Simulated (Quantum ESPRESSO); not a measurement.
Records of electronic-structure calculations.

```json
{"subject": "E(M) of CrCuSe2", "lattice_ang": [[1.838, 1.0612, 6.4567], [-1.838, 1.0612, 6.4567], [0.0, -2.1223, 6.4567]], "atoms": [["Cr", 0.0, 0.0, 0.0], ["Cu", 0.144, 0.144, 0.144], ["Se", 0.261, 0.261, 0.261], ["Se", 0.739, 0.739, 0.739]], "method": "LDA; plane waves with GBRV 1.5 LDA potentials, no spin-orbit coupling (and 1 further level or step)", "program": "Quantum ESPRESSO 7.5", "settings_of_one_run": "GBRV 1.5 LDA, cutoff 544.23 eV, 8×8×8 k-mesh, 33 bands, fermi-dirac occupations, smearing width 0.1 eV, collinear spin, SCF threshold 8.00e-9, starting moments 3 1 0 0 μB", "cost": "8 runs, 69 min in all on 2 MPI ranks of Arm Neoverse V1, shared host (the runs of this entry)", "notes": "The run is spin-polarised, with a total moment of 2.96 μB a cell (absolute 3.30). All runs start parallel; opposed orders may lie lower.", "results": {"moment_of_the_free_run": "2.96 μB a cell", "energy_at_zero_total_moment": "730 meV a cell over the lowest", "delta_e_delta_m2_from_the_lowest_point_to_3p47_and_to_2p77_mu_b": "759 and 488 meV/μB²"}}
```

[Logs and program files are shortened in this print: banners, set-up blocks, solver, clock and traceback lines can be left out without a mark of their own.]

[Logs are printed without paths, hosts, clocks, repeated set-up lines and the standing remarks that a program may print on its own settings, such as how far it seeks lower states.]

[Hosts, paths, dates, database ids (printed as entryN), source tags and the programs' standing remarks are cut or masked in the printed files.]

[Where a cell is said to come from a database of computed structures, the database is the Materials Project.]
